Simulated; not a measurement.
# CsBr (Pm-3m): phonons at finite temperature, part 2 of 2

How do the phonons of CsBr change with temperature at fixed cell?

DFT LDA, scalar-relativistic, plane waves, PAW.

So far. Step 2 (A first coarse run): The start is under -1.7 GPa at this level and looks like an insulator or semiconductor on this mesh. Step 5 (Relaxing to small residual forces and stress): The residual pressure is 0.0096 GPa, small enough for phonons. The relaxed cell has a = 4.139 Å (conventional setting).

The database entry behind the starting cell differs from later determinations by our own check (0.1 to 0.3 % short, probably kX units), so it need not match the best structure at ambient conditions.

### Step 6. Sampling the crystal at temperature

Displacements are drawn from a Gaussian whose width depends on temperature, the forces on them update the Gaussian until it is self-consistent, and the free energy's curvature decides stability.

input.yaml reads:

```yaml
crystal:
  lattice:
    - [4.1390196403, 0.0, 0.0]
    - [0.0, 4.1390196403, 0.0]
    - [0.0, 0.0, 4.1390196403]
  atoms:
    - { symbol: Cs, position: [0.0, 0.0, 0.0] }
    - { symbol: Br, position: [0.5, 0.5, 0.5] }
kpoints:
  mp_grid: { grid: [3, 3, 3] }
hamiltonian:
  xc: lda
scf:
  occupations: { method: fixed }
output:
  stress: true
  eigenvalues: true
phonons:
  method: fd
  dielectric: false
  supercell: [3, 3, 3]
  temperatures: { t_max: 1000, t_step: 50 }
  qpath:
    path:
      - [[0.0, 0.0, 0.0], [0.0, 0.5, 0.0], [0.5, 0.5, 0.0], [0.0, 0.0, 0.0], [0.5, 0.5, 0.5], [0.0, 0.5, 0.0]]
      - [[0.5, 0.5, 0.0], [0.5, 0.5, 0.5]]
    npoints: 10
  self_consistent:
    temperatures: [100.0, 300.0]
    max_frames: 128
    max_frequency_error: 2.0
```

On the command line:

```sh
$ dft run input.yaml --threads 18 --pin off --max-ram 92160MiB --backend cuda --events-out ev --progress --plain --runs-dir out --max-vram 78GiB
```

Numbers of over 12 decimals in the logs are rounded to 6 here.

Log:

```text
[...]
Crystal: 54 atoms, lattice volume = 1914.504 Å³
Basis set: ecut = 420 eV, 37529 PW (Γ)
Bands: 270, of which v1, the nominal top of the filled ones, is band 216 counted from 1 (215 counted from 0)
Symmetry: 1296 space group operations
k-points: 1
[...]
SCF iter   1: F=—  HF=-221463.921764 eV  |F-HF|=—  |Δ(HF+E_count)|=         —  Δρ=4.22e-8  dr2=3.74e-11  ethr=1.00e-12  ⟨swp⟩=3.0  Hψ=665  notcnv=0
[...]
SCF iter   2: F=-221463.921764 eV  HF=-221463.921764 eV  |F-HF|=5.82e-11  |Δ(HF+E_count)|=  2.91e-11  Δρ=2.42e-8  dr2=1.06e-11  ethr=1.00e-12  ⟨swp⟩=3.0  Hψ=706  notcnv=0
SCF 1 converged in 2 iterations: F = -221463.921764 eV  dr2 = 1.06e-11
[...]
Symmetry: 8 space group operations
[...]
SCF iter   6: F=-221463.921759 eV  HF=-221463.921759 eV  |F-HF|=2.91e-11  |Δ(HF+E_count)|=  2.91e-11  Δρ=1.04e-8  dr2=3.19e-12  ethr=1.00e-12  ⟨swp⟩=6.0  Hψ=1313  notcnv=0
SCF 2 converged in 6 iterations: F = -221463.921759 eV  dr2 = 3.19e-12
[...]
SCF iter   7: F=-221463.921759 eV  HF=-221463.921759 eV  |F-HF|=5.82e-11  |Δ(HF+E_count)|=  8.73e-11  Δρ=4.23e-9  dr2=6.77e-13  ethr=1.00e-12  ⟨swp⟩=5.0  Hψ=1100  notcnv=0
SCF 3 converged in 7 iterations: F = -221463.921759 eV  dr2 = 6.77e-13
[...]
── the supercell at rest and the probe, ahead of the frames of phonons at temperature ──
[...]
SCF iter   1: F=—  HF=-221463.959402 eV  |F-HF|=—  |Δ(HF+E_count)|=         —  Δρ=3.83e-3  dr2=1.76e-1  ethr=1.77e-3  ⟨swp⟩=7.0  Hψ=941  notcnv=0  defer=49
[...]
SCF iter   5: F=—  HF=-221463.921250 eV  |F-HF|=—  |Δ(HF+E_count)|=   2.50e-6  Δρ=1.19e-5  dr2=1.96e-6  ethr=2.37e-8  ⟨swp⟩=2.0  Hψ=410  notcnv=0  defer=49
[...]
SCF 1 converged in 7 iterations: F = -221463.921764 eV  dr2 = 3.27e-9
[...]
80.28       82.87 ±  0.01       81.10 ±  0.02
            80.28       82.87 ±  0.01       81.10 ±  0.02
      q 0.0000 0.0000 0.3333, and 5 like it
            37.67       38.93 ±  0.01       37.60 ±  0.01
            37.67       38.93 ±  0.01       37.60 ±  0.01
            64.85       65.78 ±  0.02       64.84 ±  0.02
            72.20       74.37 ±  0.02       72.39 ±  0.02
            72.20       74.37 ±  0.02       72.39 ±  0.02
           107.52      109.05 ±  0.03      107.66 ±  0.05
      q 0.0000 0.3333 0.3333, and 11 like it
            41.23       42.93 ±  0.01       41.56 ±  0.01
            43.46       43.48 ±  0.01       43.38 ±  0.01
            66.09       68.22 ±  0.01       66.25 ±  0.02
            67.65       68.73 ±  0.01       67.68 ±  0.01
            88.27       90.08 ±  0.01       88.49 ±  0.03
            89.47       92.11 ±  0.01       90.42 ±  0.01
      q 0.3333 0.3333 0.3333, and 7 like it
            54.92       56.00 ±  0.01       54.89 ±  0.01
            54.92       56.00 ±  0.01       54.89 ±  0.01
            58.64       59.45 ±  0.01       58.69 ±  0.02
            84.07       86.16 ±  0.01       84.31 ±  0.02
            84.07       86.16 ±  0.01       84.31 ±  0.02
            84.37       86.60 ±  0.01       84.92 ±  0.02
  at 300 K
    the largest error of a frequency is 0.03 times what was asked for; the fitted model misses 0.8 % of the forces, every mode counted alike and far frames for less, of frames that it was not fitted to; the frames count as 13.2 of this Gaussian
    softest of the free energy's second derivatives: 37.37 ± 0.04 cm⁻¹ at q 0.6667 0.0000 0.0000; ahead of this temperature's last population 37.37
    the crystal stands in this phase at this temperature, as far as these wave vectors tell
    the ions' mean positions are those at rest
    free energy -8202.540523 ± 0.000025 eV a cell, of which vibrations -0.173050; entropy 103.795 ± 0.010 J/(mol·K) of cells
      by the supercell's own 159 modes alone, which lack the rigid motions: not to be laid beside figures on a mesh. There are none: the force constants hold no dipole–dipole term between the supercell's wave vectors
      the supercell's own free energy is the best Gaussian's, an upper bound on the crystal's: what lies beyond it on the fitted surface stands below, to be added
    pressure 0.7645 ± 0.0014 GPa; at rest 0.0948, so that the ions' motion makes +0.6697
      stress (GPa, positive in compression): xx 0.7645 ± 0.0014, yy 0.7645 ± 0.0014, zz 0.7645 ± 0.0014, yz 0.0000 ± 0.0000, xz 0.0000 ± 0.0000, xy -0.0000 ± 0.0000
[...]
beyond the Gaussian, in the hollow that it stands in and those that the ions reach from there, by exact statistics on the surface that is fitted to the frames (rings of 2 beads):
      free energy -0.003005 ± 0.000055 eV a cell
      leaving out a pair of frames, or group of many, changes the fitted energy by up to 0.03 k_B T, T the rings' temperature (one standard deviation); of these ± those of the frequencies lack the bias that few frames leave, and those of the mean squares the mean places' part of it
      pressure +0.0397 ± 0.0012 GPa; with it, by the rings' own mean, 0.8043 ± 0.0019, so that the ions' motion makes +0.7095: by the supercell's own 159 modes alone, as the Gaussian's
      mean square displacement, over the three axes, of site 0 from 0, Cs, the most changed: 0.05815 ± 0.00021 Å², of which +0.00660 beyond the Gaussian's
      softest frequency by how far the rings' centres move (above zero always: no sign of whether the crystal stands): 37.12 ± 0.10 cm⁻¹ at q 0.3333 0.0000 0.0000
    frequencies (cm⁻¹; below zero: imaginary; ±: error) of the harmonic crystal, of the Gaussian, of the free energy's second derivatives, each in its own ascending order
      q 0.0000 0.0000 0.0000
            80.28       86.68 ±  0.05       81.92 ±  0.06
            80.28       86.68 ±  0.05       81.92 ±  0.06
            80.28       86.68 ±  0.05       81.92 ±  0.06
      q 0.0000 0.0000 0.3333, and 5 like it
            37.67       40.82 ±  0.02       37.37 ±  0.04
            37.67       40.82 ±  0.02       37.37 ±  0.04
            64.85       67.33 ±  0.03       64.86 ±  0.03
            72.20       77.67 ±  0.03       72.47 ±  0.04
            72.20       77.67 ±  0.03       72.47 ±  0.04
           107.52      111.51 ±  0.04      107.83 ±  0.15
      q 0.0000 0.3333 0.3333, and 11 like it
            41.23       43.57 ±  0.02       41.86 ±  0.02
            43.46       45.44 ±  0.02       43.30 ±  0.02
            66.09       70.34 ±  0.01       66.26 ±  0.06
            67.65       71.42 ±  0.03       67.62 ±  0.02
            88.27       92.92 ±  0.03       88.72 ±  0.04
            89.47       96.14 ±  0.02       91.61 ±  0.03
      q 0.3333 0.3333 0.3333, and 7 like it
            54.92       57.73 ±  0.02       54.82 ±  0.02
            54.92       57.73 ±  0.02       54.82 ±  0.02
            58.64       60.76 ±  0.03       58.80 ±  0.05
            84.07       89.38 ±  0.03       84.50 ±  0.05
            84.07       89.38 ±  0.03       84.50 ±  0.05
            84.37       90.07 ±  0.04       85.57 ±  0.05
```

The job ended after 40 s (1 × NVIDIA GB200 with 18 threads of Arm Neoverse V2, shared host; peak memory 2.2 GiB).

Numbers from this step:

```yaml
point_group: m-3m
frames_solved: 24
pressure_of_the_lattice_at_rest: 0.09485 GPa
```

100 K; each column in its own order of rank; one wavevector of each set of like ones; translations left out; no LO-TO term. Modes at 100K, by row:

| q1 | q2 | q3 | rank | harmonic (cm⁻¹) | gaussian (cm⁻¹) | gaussian error (cm⁻¹) | hessian (cm⁻¹) | hessian error (cm⁻¹) | path integral (cm⁻¹) | path integral error (cm⁻¹) |
| --- | --- | --- | --- | --- | --- | --- | --- | --- | --- | --- |
| 0 | 0 | 0 | 1 | 80.3 | 82.9 | 0 | 81.1 | 0 | 81 | 0.1 |
| 0 | 0 | 0 | 2 | 80.3 | 82.9 | 0 | 81.1 | 0 | 81 | 0.1 |
| 0 | 0 | 0 | 3 | 80.3 | 82.9 | 0 | 81.1 | 0 | 81 | 0.1 |
| 0 | 0 | 0.3333 | 1 | 37.7 | 38.9 | 0 | 37.6 | 0 | 37.6 | 0.1 |
| 0 | 0 | 0.3333 | 2 | 37.7 | 38.9 | 0 | 37.6 | 0 | 37.6 | 0.1 |
| 0 | 0 | 0.3333 | 3 | 64.9 | 65.8 | 0 | 64.8 | 0 | 64.9 | 0.1 |
| 0 | 0 | 0.3333 | 4 | 72.2 | 74.4 | 0 | 72.4 | 0 | 72.5 | 0.2 |
| 0 | 0 | 0.3333 | 5 | 72.2 | 74.4 | 0 | 72.4 | 0 | 72.5 | 0.2 |
| 0 | 0 | 0.3333 | 6 | 107.5 | 109 | 0 | 107.7 | 0.1 | 107.6 | 0.1 |
| 0 | 0.3333 | 0.3333 | 1 | 41.2 | 42.9 | 0 | 41.6 | 0 | 41.6 | 0.1 |
| 0 | 0.3333 | 0.3333 | 2 | 43.5 | 43.5 | 0 | 43.4 | 0 | 43.4 | 0 |
| 0 | 0.3333 | 0.3333 | 3 | 66.1 | 68.2 | 0 | 66.3 | 0 | 66.3 | 0.1 |
| 0 | 0.3333 | 0.3333 | 4 | 67.6 | 68.7 | 0 | 67.7 | 0 | 67.7 | 0.1 |
| 0 | 0.3333 | 0.3333 | 5 | 88.3 | 90.1 | 0 | 88.5 | 0 | 88.5 | 0.1 |
| 0 | 0.3333 | 0.3333 | 6 | 89.5 | 92.1 | 0 | 90.4 | 0 | 90.4 | 0.1 |
| 0.3333 | 0.3333 | 0.3333 | 1 | 54.9 | 56 | 0 | 54.9 | 0 | 54.9 | 0 |
| 0.3333 | 0.3333 | 0.3333 | 2 | 54.9 | 56 | 0 | 54.9 | 0 | 54.9 | 0 |
| 0.3333 | 0.3333 | 0.3333 | 3 | 58.6 | 59.5 | 0 | 58.7 | 0 | 58.7 | 0 |
| 0.3333 | 0.3333 | 0.3333 | 4 | 84.1 | 86.2 | 0 | 84.3 | 0 | 84.3 | 0.1 |
| 0.3333 | 0.3333 | 0.3333 | 5 | 84.1 | 86.2 | 0 | 84.3 | 0 | 84.3 | 0.1 |
| 0.3333 | 0.3333 | 0.3333 | 6 | 84.4 | 86.6 | 0 | 84.9 | 0 | 84.9 | 0.1 |

300 K; each column in its own order of rank; one wavevector of each set of like ones; translations left out; no LO-TO term. Modes at 300K, by row:

| q1 | q2 | q3 | rank | harmonic (cm⁻¹) | gaussian (cm⁻¹) | gaussian error (cm⁻¹) | hessian (cm⁻¹) | hessian error (cm⁻¹) | path integral (cm⁻¹) | path integral error (cm⁻¹) |
| --- | --- | --- | --- | --- | --- | --- | --- | --- | --- | --- |
| 0 | 0 | 0 | 1 | 80.3 | 86.7 | 0 | 81.9 | 0.1 | 81.8 | 0.4 |
| 0 | 0 | 0 | 2 | 80.3 | 86.7 | 0 | 81.9 | 0.1 | 81.8 | 0.4 |
| 0 | 0 | 0 | 3 | 80.3 | 86.7 | 0 | 81.9 | 0.1 | 81.8 | 0.4 |
| 0 | 0 | 0.3333 | 1 | 37.7 | 40.8 | 0 | 37.4 | 0 | 37.1 | 0.1 |
| 0 | 0 | 0.3333 | 2 | 37.7 | 40.8 | 0 | 37.4 | 0 | 37.1 | 0.1 |
| 0 | 0 | 0.3333 | 3 | 64.9 | 67.3 | 0 | 64.9 | 0 | 64.7 | 0.1 |
| 0 | 0 | 0.3333 | 4 | 72.2 | 77.7 | 0 | 72.5 | 0 | 72.1 | 0.1 |
| 0 | 0 | 0.3333 | 5 | 72.2 | 77.7 | 0 | 72.5 | 0 | 72.1 | 0.1 |
| 0 | 0 | 0.3333 | 6 | 107.5 | 111.5 | 0 | 107.8 | 0.2 | 107.7 | 0.2 |
| 0 | 0.3333 | 0.3333 | 1 | 41.2 | 43.6 | 0 | 41.9 | 0 | 41.8 | 0.1 |
| 0 | 0.3333 | 0.3333 | 2 | 43.5 | 45.4 | 0 | 43.3 | 0 | 43.2 | 0 |
| 0 | 0.3333 | 0.3333 | 3 | 66.1 | 70.3 | 0 | 66.3 | 0.1 | 65.9 | 0.1 |
| 0 | 0.3333 | 0.3333 | 4 | 67.6 | 71.4 | 0 | 67.6 | 0 | 67.4 | 0.1 |
| 0 | 0.3333 | 0.3333 | 5 | 88.3 | 92.9 | 0 | 88.7 | 0 | 88.6 | 0.1 |
| 0 | 0.3333 | 0.3333 | 6 | 89.5 | 96.1 | 0 | 91.6 | 0 | 91.4 | 0.1 |
| 0.3333 | 0.3333 | 0.3333 | 1 | 54.9 | 57.7 | 0 | 54.8 | 0 | 54.6 | 0.1 |
| 0.3333 | 0.3333 | 0.3333 | 2 | 54.9 | 57.7 | 0 | 54.8 | 0 | 54.6 | 0.1 |
| 0.3333 | 0.3333 | 0.3333 | 3 | 58.6 | 60.8 | 0 | 58.8 | 0.1 | 58.7 | 0.1 |
| 0.3333 | 0.3333 | 0.3333 | 4 | 84.1 | 89.4 | 0 | 84.5 | 0.1 | 84.2 | 0.1 |
| 0.3333 | 0.3333 | 0.3333 | 5 | 84.1 | 89.4 | 0 | 84.5 | 0.1 | 84.2 | 0.1 |
| 0.3333 | 0.3333 | 0.3333 | 6 | 84.4 | 90.1 | 0 | 85.6 | 0 | 85.4 | 0.2 |

By temperature, by row:

| T (K) | verdict | pressure (GPa) | error (GPa) | vibrational free energy (eV/cell) | entropy (J/mol-cell/K) | free energy beyond the Gaussian (eV/cell) | mean-square displacement of the first Cs, sum over three axes, rings (Å²) | rings doubtful |
| --- | --- | --- | --- | --- | --- | --- | --- | --- |
| 100 | stable | 0.3489 | 7.50e-4 | -9.61e-4 | 53.53 | -3.65e-4 | 0.02018 | false |
| 300 | stable | 0.7645 | 0.0014 | -0.1731 | 103.8 | -0.00301 | 0.05815 | false |

The lowest frequency on the supercell's wavevectors (translations apart) by temperature:

| temperature (K) | harmonic (cm⁻¹) | gaussian (cm⁻¹) | hessian (cm⁻¹) | path integral (cm⁻¹) |
| --- | --- | --- | --- | --- |
| 100.0 | 37.7 | 38.9 | 37.6 | 37.6 |
| 300.0 | 37.7 | 40.8 | 37.4 | 37.1 |

Free-energy Hessian at 300 K, interpolated by phonopy, no LO-TO term. The phonon branches at the labelled points (cm⁻¹):

| point | branch 1 | branch 2 | branch 3 | branch 4 | branch 5 | branch 6 |
| --- | --- | --- | --- | --- | --- | --- |
| Γ | 0 | 0 | 0 | 82 | 82 | 82 |
| halfway | 29 | 29 | 48 | 76 | 76 | 103 |
| X | 46 | 46 | 67 | 67 | 87 | 106 |
| halfway | 45 | 52 | 63 | 65 | 87 | 98 |
| M | 43 | 52 | 52 | 62 | 91 | 91 |
| halfway | 31 | 36 | 66 | 72 | 89 | 92 |
| Γ | 0 | 0 | 0 | 82 | 82 | 82 |
| halfway | 43 | 43 | 64 | 83 | 85 | 85 |
| R | 64 | 64 | 64 | 86 | 86 | 86 |
| halfway | 50 | 55 | 59 | 76 | 84 | 93 |
| X | 46 | 46 | 67 | 67 | 87 | 106 |
| jump to M | 43 | 52 | 52 | 62 | 91 | 91 |
| halfway | 54 | 58 | 58 | 75 | 89 | 89 |
| R | 64 | 64 | 64 | 86 | 86 | 86 |

The phonon branches as a text plot (rows in cm⁻¹):

```
    106 |    *****                                      **
    102 |   *     **                                  **
     97 |  *        *                                *
     92 |            **********                   ***     ***
     88 | *     ******     *****      **   *******    ****   ****
     83 |*     *                *************    *****         *
     78 | ***                  *                  ***         *
     73 |    **             ***                      *       *
     69 |     *****        *                          ****  *
     64 |         ********* **          **   ****     *** **    *
     59 |    *                        **  ****   *****       ***
     55 |            ** **    *           *       ***      ***
     50 |         *** ****                          ****  * *
     45 |   *  ************          *  **            ******
     41 |     *            *
     36 |  * *              ** *
     31 |   *               ***       **
     27 |                          **
     22 | **                   *
     17 | *                   * **   *
     13 |*                      **
      8 |*                     *   **
      3 |
     -2 |                       ***
         Γ      X      M          Γ            R        X|M     R
```

The highest branch reaches 109 cm⁻¹ on this path, between Γ and X. The lowest value on the path is -3.9 cm⁻¹ between M and Γ (imaginary, drawn negative).

### Step 7. What came out

| Quantity | Value |
| --- | --- |
| 100 K | stable; softest mode 37.6 cm⁻¹ (harmonic 37.7); pressure 0.349 GPa |
| 300 K | stable; softest mode 37.4 cm⁻¹ (harmonic 37.7); pressure 0.764 GPa |

At fixed cell CsBr is judged stable at 100 K and stable at 300 K. The crystal is harmonically stable on these wavevectors; at fixed cell its lowest frequency is 37.7 cm⁻¹ in the harmonic picture and 37.4 cm⁻¹ from the free energy at 300 K. The free-energy curvature lies below the Gaussian's frequency because the cubic (bubble) term lowers it; of these two only the curvature can turn negative. Between the supercell's wavevectors the interpolated curvature still turns negative (4i cm⁻¹), which interpolation from a small supercell can cause. At 300 K the largest relative shift among harmonically stable modes above 20 cm⁻¹ that exceeds three times its error is at q = (0, 0.3333, 0.3333): 89.5 cm⁻¹ becomes 91.6 cm⁻¹, matching modes by rank. The pressure column includes 0.095 GPa of the lattice at rest on the supercell's coarser k-mesh; in the Gaussian the ions' motion adds +0.67 GPa at 300 K, from the supercell's own modes alone. The cell is held fixed, the 54-atom supercell samples only its own wavevectors, and LO–TO splitting and linewidths are not included; the verdicts are statistical. The PAW files were made for PBE and are used here under another functional, for which the program regenerates the frozen cores. The cell of these runs is 10 % smaller in volume than the database cell; frequencies and all that rests on them shift with it.

[Logs are printed without paths, hosts, clocks, repeated set-up lines and the standing remarks that a program may print on its own settings, such as how far it seeks lower states.]

[Hosts, paths, dates, database ids (printed as entryN), source tags and the programs' standing remarks are cut or masked in the printed files.]

[A step with changed settings may run another functional than the one named; its input shows which.]
